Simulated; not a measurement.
Records of electronic-structure calculations.

**Lattice dynamics of AlPt (Pm-3m)**

Symmetry: Pm-3m, No. 221, cubic system. The conventional cell has a = 3.039 Å, b = 3.039 Å, c = 3.039 Å, α = 90.00°, β = 90.00°, γ = 90.00°. Nearest to Al lie 8 Pt at 2.63 Å. Pt has 8 Al at 2.63 Å nearest. Farther neighbours are not listed.

```yaml
method: DFT LDA, scalar-relativistic, plane waves, PAW
program: unnamed code
settings_of_one_run: cutoff 420 eV, 16×16×16 k-mesh, 4×4×4 q-mesh, Methfessel-Paxton occupations, smearing width 0.2 eV
cost: 2 runs, 11 min in all on 4 threads of Arm Neoverse N1, shared host (the runs of this entry)
notes: The program’s warnings: vibrations at or below zero. With no gap, or one that is small against the smearing, the frequencies hang on the k mesh and the smearing, most of all near Kohn anomalies. The phonon runs are without spin polarisation, although the cell has an odd electron count. Spin-orbit coupling is left out, which can matter for the heavy elements here. These are harmonic frequencies at zero temperature: anharmonic shifts, linewidths and thermal expansion are left out.
space_group_within_0p01_a: Pm-3m
volume_per_atom: 14.0 Å³
electronic_character: no gap on this mesh
highest_optical_mode_at_the_zone_centre_no_lo_to_term: 226 cm⁻¹
lowest_optical_zone_centre_mode: 226 cm⁻¹
lowest_mode_on_the_q_mesh_acoustic_modes_at_gamma_apart: -28.6 cm⁻¹
highest_frequency_on_the_path_or_at_a_solved_wavevector: 358 cm⁻¹
imaginary_modes_on_the_4x4x4_q_mesh: yes
```

Modes are clearly imaginary (beyond 10i cm⁻¹) at 1 of the 10 irreducible wavevectors, most at q = (0, 0.25, 0.25) (28.6i cm⁻¹), so this structure is not a minimum of the energy. The optical modes at Γ form one degenerate level at 226 cm⁻¹.

[Logs are printed without paths, hosts, clocks, repeated set-up lines and the standing remarks that a program may print on its own settings, such as how far it seeks lower states.]

[Hosts, paths, dates, database ids (printed as entryN), source tags and the programs' standing remarks are cut or masked in the printed files.]
